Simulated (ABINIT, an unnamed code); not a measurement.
# A GW run on BaTe (Fm-3m) in ABINIT, with inputs changed, part 2 of 2

Aim: change inputs of a GW run on BaTe (Fm-3m) and see what moves.

ABINIT 10.8.3.22 (patched build); PBE and many-body steps on it, plane waves. Known limits of the many-body steps: not at the basis limit; exchange with frozen shells missing; no spin-orbit coupling; coarse k mesh.

So far. Step 2 (Screening, 2×2×2 mesh, 69 bands, screening to 114.3 eV): Local fields lower ε∞ by 17 %. On a Γ-centred mesh this coarse the value itself is usually too large, while a short band sum pulls it down. Step 3 (Base): The gap on the mesh goes from 1.54 eV to 2.67 eV, a correction of +1.13 eV.

The database entry behind the starting cell differs from later determinations by our own check (about 0.2 % short), so it need not match the best structure at ambient conditions.

**4. Fewer bands in the self-energy**

Level of this step: G0W0 on PBE, plane waves, norm-conserving pseudopotentials (ABINIT).

Contents of run.abi:

```
acell 3*1.0 Angstrom
rprim 
  -0.000000000000 3.493000000000 3.493000000000
  3.493000000000 -0.000000000000 3.493000000000
  3.493000000000 3.493000000000 -0.000000000000
ntypat 2
znucl 56 52
natom 2
typat 1 2
xred 
  0.000000000000 0.000000000000 0.000000000000
  0.500000000000 0.500000000000 0.500000000000
pp_dirpath "pseudos"
pseudos "Ba.upf, Te.upf"
ecut 34
ngkpt 2 2 2
nshiftk 1
shiftk 0 0 0
kptopt 1
chksymbreak 0
istwfk *1
occopt 1
irdwfk 1
optdriver 4
nband 23
gwcalctyp 0
ecutsigx 34
symsigma 1
nkptgw 2
kptgw 
  0.0000000000 0.0000000000 0.0000000000
  0.5000000000 0.5000000000 0.0000000000
bdgw 
  11 17
  12 15
ecuteps 4.2
irdscr 1
ppmodel 1
indata_prefix "in"
outdata_prefix "out"
tmpdata_prefix "tmp"
```

Run with:

```
$ abinit run.abi > log
```

The log of the run:

```text
.Version 10.8.3.22 of ABINIT. v10.8.2 released Aug 2026.

 Symmetries : space group Fm -3 m (#225); Bravais cF (face-center cubic)
[... echo of the input left out ...]
== DATASET  1 ==================================================================
-   mpi_nproc: 1, omp_nthreads: -1 (-1 if OMP is not activated)

--- !DatasetInfo
iteration_state: {dtset: 1, }
dimensions: {natom: 2, nkpt: 3, mband: 23, nsppol: 1, nspinor: 1, nspden: 1, mpw: 5577, }
cutoff_energies: {ecut:  34.0, pawecutdg:  -1.0, }
electrons: {nelect:   2.60000000E+01, charge:   0.00000000E+00, occopt:   1.00000000E+00, tsmear:   1.00000000E-02, }

 SIGMA: Calculation of the GW corrections

 Based on a program developped by R.W. Godby, V. Olevano, G. Onida, and L. Reining.
 Incorporated in ABINIT by V. Olevano, G.-M. Rignanese, and M. Torrent.
.Using double precision arithmetic ; gwpc =  8

[... cell and pseudopotentials left out ...]
--------------------------------------------------------------------------------

 ==== K-mesh for the wavefunctions ====
 Number of points in the irreducible wedge :     3
[... list of points left out ...]
 Together with 48 symmetry operations and time-reversal symmetry
 yields     8 points in the full Brillouin Zone.

 ==== Q-mesh for screening function ====
 Number of points in the irreducible wedge :     3
[... list of points left out ...]
 Together with 48 symmetry operations and time-reversal symmetry
 yields     8 points in the full Brillouin Zone.

 vcoul_init : cutoff-mode = AUXILIARY_FUNCTION
 q-points for optical limit:   1
     1)      0.000010    0.000020    0.000030
 setmesh: FFT mesh size selected  =    50x   50x   50
          total number of points  =       125000

 Number of electrons calculated from density =   26.0000; Expected =   26.0000
[...]
number of omega for Sigma on real axis              0
 max omega for Sigma on real axis  [eV]           0.00
 zcut for avoiding poles [eV]                     0.10

 EPSILON^-1 parameters (SCR file):
 dimension of the eps^-1 matrix on file            259
 dimension of the eps^-1 matrix used               259
 number of plane-waves for wavefunctions          5577
 number of bands                                    69
 number of q-points in IBZ                           3
 number of frequencies                               2
 number of real frequencies                          1
 number of imag frequencies                          1

 matrix elements of self-energy operator (all in [eV])

 Perturbative Calculation

--- !SelfEnergy_ee
iteration_state: {dtset: 1, }
kpoint     : [   0.000,    0.000,    0.000, ]
spin       : 1
KS_gap     :    2.952
QP_gap     :    3.770
Delta_QP_KS:    0.819
data: !SigmaeeData |
     Band     E0 <VxcDFT>   SigX SigC(E0)      Z dSigC/dE  Sig(E)    E-E0       E
       11   3.636 -11.650 -14.560   3.201   0.816  -0.226 -11.413   0.237   3.873
       12   3.636 -11.650 -14.560   3.201   0.816  -0.226 -11.413   0.237   3.873
       13   3.636 -11.650 -14.560   3.201   0.816  -0.226 -11.413   0.237   3.873
[...]
--- !SelfEnergy_ee
iteration_state: {dtset: 1, }
kpoint     : [   0.500,    0.500,    0.000, ]
spin       : 1
KS_gap     :    1.914
QP_gap     :    2.851
Delta_QP_KS:    0.937
data: !SigmaeeData |
     Band     E0 <VxcDFT>   SigX SigC(E0)      Z dSigC/dE  Sig(E)    E-E0       E
[...]
14   5.177  -7.544  -3.643  -2.584   0.831  -0.203  -6.450   1.094   6.270
       15   8.114 -10.441  -5.557  -2.202   0.837  -0.195  -8.196   2.245  10.358

== END DATASET(S) ==============================================================
================================================================================

 -outvars: echo values of variables after computation  --------
           etotal      0.0000000000E+00
            nband          23
             nkpt           3
          spgroup         225
 [... the other variables as echoed above ...]

 Calculation completed.
```

This step gave:

- G0W0 gap on the points computed: 2.397 eV
- starting gap on the mesh: 1.541 eV
- k of the valence top: 0, 0, 0
- k of the conduction bottom: 0.5, 0.5, 0
- Z at the valence top: 0.816
- Z at the conduction bottom: 0.831
- least direct G0W0 gap on the computed points: 2.850 eV

**5. More bands than the file holds**

run.abi, as its differences from that of step 4:

```diff
@@ -24,3 +24,3 @@
 optdriver 4
-nband 23
+nband 453
 gwcalctyp 0
```

Run with:

```
$ abinit run.abi > log
```

The log of the run:

```text
.Version 10.8.3.22 of ABINIT. v10.8.2 released Aug 2026.

 Symmetries : space group Fm -3 m (#225); Bravais cF (face-center cubic)
================================================================================
 Values of the parameters that define the memory need of the present run
     intxc =       0    ionmov =       0      iscf =       7    lmnmax =       6
     lnmax =       6     mgfft =      50  mpssoang =       3    mqgrid =    3001
     natom =       2  nloc_mem =       1    nspden =       1   nspinor =       1
    nsppol =       1      nsym =      48    n1xccc =    2501    ntypat =       2
    occopt =       1   xclevel =       2
-    mband =         453        mffmem =           1         mkmem =           3
       mpw =        5577          nfft =      125000          nkpt =           3
================================================================================
  Rough estimation (10% accuracy) of disk space for files :
================================================================================

--------------------------------------------------------------------------------
------------- Echo of variables that govern the present computation ------------
--------------------------------------------------------------------------------
 -outvars: echo values of preprocessed input variables --------
            acell      1.8897261259E+00  1.8897261259E+00  1.8897261259E+00 Bohr

             bdgw          11      17      12      15
      chksymbreak           0
             ecut      3.40000000E+01 Hartree
          ecuteps      4.20000000E+00 Hartree
         ecutsigx      3.40000000E+01 Hartree
          ecutwfn      3.40000000E+01 Hartree
-          fftalg         112
           irdscr           1
           irdwfk           1

[...]
cutoff_energies: {ecut:  34.0, pawecutdg:  -1.0, }
electrons: {nelect:   2.60000000E+01, charge:   0.00000000E+00, occopt:   1.00000000E+00, tsmear:   1.00000000E-02, }

 SIGMA: Calculation of the GW corrections

 Based on a program developped by R.W. Godby, V. Olevano, G. Onida, and L. Reining.
 Incorporated in ABINIT by V. Olevano, G.-M. Rignanese, and M. Torrent.
.Using double precision arithmetic ; gwpc =  8

 Real(R)+Recip(G) space primitive vectors, cartesian coordinates (Bohr,Bohr^-1):
 R(1)=  0.0000000  6.6008134  6.6008134  G(1)= -0.0757482  0.0757482  0.0757482
 R(2)=  6.6008134  0.0000000  6.6008134  G(2)=  0.0757482 -0.0757482  0.0757482
 R(3)=  6.6008134  6.6008134  0.0000000  G(3)=  0.0757482  0.0757482 -0.0757482
 Unit cell volume ucvol=  5.7520461E+02 bohr^3
 Angles (23,13,12)=  6.00000000E+01  6.00000000E+01  6.00000000E+01 degrees

--- Pseudopotential description ------------------------------------------------
- Ba Generated using ONCVPSP code by D. R. Hamann
- 56.00000  10.00000  171031                  znucl, zion, pspdat
12 -101130 2 -1 1958                          pspcod,pspxc,lmax,lloc,mmax
     nproj     2     2     2
  pspatm : epsatm=   26.75150155
         --- l  ekb(1:nproj) -->
[...]
pspatm: atomic psp has been read  and splines computed

- Te Generated using ONCVPSP code by D. R. Hamann
- 52.00000  16.00000  171031                  znucl, zion, pspdat
12 -101130 2 -1 1294                          pspcod,pspxc,lmax,lloc,mmax
     nproj     2     2     2
  pspatm : epsatm=   36.72599971
         --- l  ekb(1:nproj) -->
[...]
1    5.734664    1.068640
             2   -5.988876   -1.858037
 pspatm: atomic psp has been read  and splines computed

   1.65041503E+03                                ecore*ucvol(ha*bohr**3)
--------------------------------------------------------------------------------

--- !ERROR
message: |
    Number of bands stored WFK file is less than required.
    WFK mband: 165, self-energy nband: 453

--- from the log ---
Number of bands stored WFK file is less than required.
    WFK mband: 165, self-energy nband: 453
```

The run stopped with an error.

The program's words: Number of bands stored WFK file is less than required. WFK mband: 165, self-energy nband: 453

The fault put into this input: more bands than the file holds.

**6. Side by side**

```tsv
run	mesh	bands	screening cutoff (eV)	DFT gap (eV)	gap on the mesh (eV)	direct (eV)	ε∞ used
base	2×2×2	69	114.3	1.541	2.666	3.039	11.45
fewer bands in the self-energy	2×2×2	23	114.3	1.541	2.397	2.850	11.45
```

**7. Results**

- base: 2.666 eV
- fewer bands in the self-energy: 2.397 eV
- known limits: not at the basis limit; exchange with frozen shells missing; no spin-orbit coupling; coarse k mesh

In words: Fewer bands in the self-energy: −0.269 eV against base (keys changed: nband). Bands and cutoff are finite, so the gap is not at the basis limit. The miss can reach some tenths of an eV and take either sign; the mesh is an error of its own. In the G0W0 runs levels were corrected at 2 k points alone, so a gap called «on the mesh» is the least over those, and an edge elsewhere would be missed. The 2×2×2 mesh is coarse for this cell, which bears on the long-range parts of exchange and screening. The norm-conserving file of at least one element keeps a d shell over frozen s and p shells of the same row. Exchange with those shells is missing from the self-energy, an error of 0.3 to 0.9 eV in cases checked, whose sign depends on which edge lies on those atoms. The many-body steps are scalar-relativistic: spin-orbit coupling is not in them.

[Paths, hosts, dates, memory and timing lines, banners, echoed tables and standing remarks are left out of the program output.]

[Logs are printed without paths, hosts, clocks, repeated set-up lines and the standing remarks that a program may print on its own settings, such as how far it seeks lower states.]

[Runs of the session that timed out or met a known fault of the program may be left out.]

[Hosts, paths, dates, database ids (printed as entryN), source tags and the programs' standing remarks are cut or masked in the printed files.]

[G0W0 gaps are taken among the corrected bands and points alone; a level outside them can change the order at an edge.]

[Where the unnamed code stands beside ABINIT at settings called matched, ABINIT's density can come from a denser mesh and the files from another edition; pairs whose starting gaps differed by over 0.03 eV were left out, so agreement reads better than it is.]
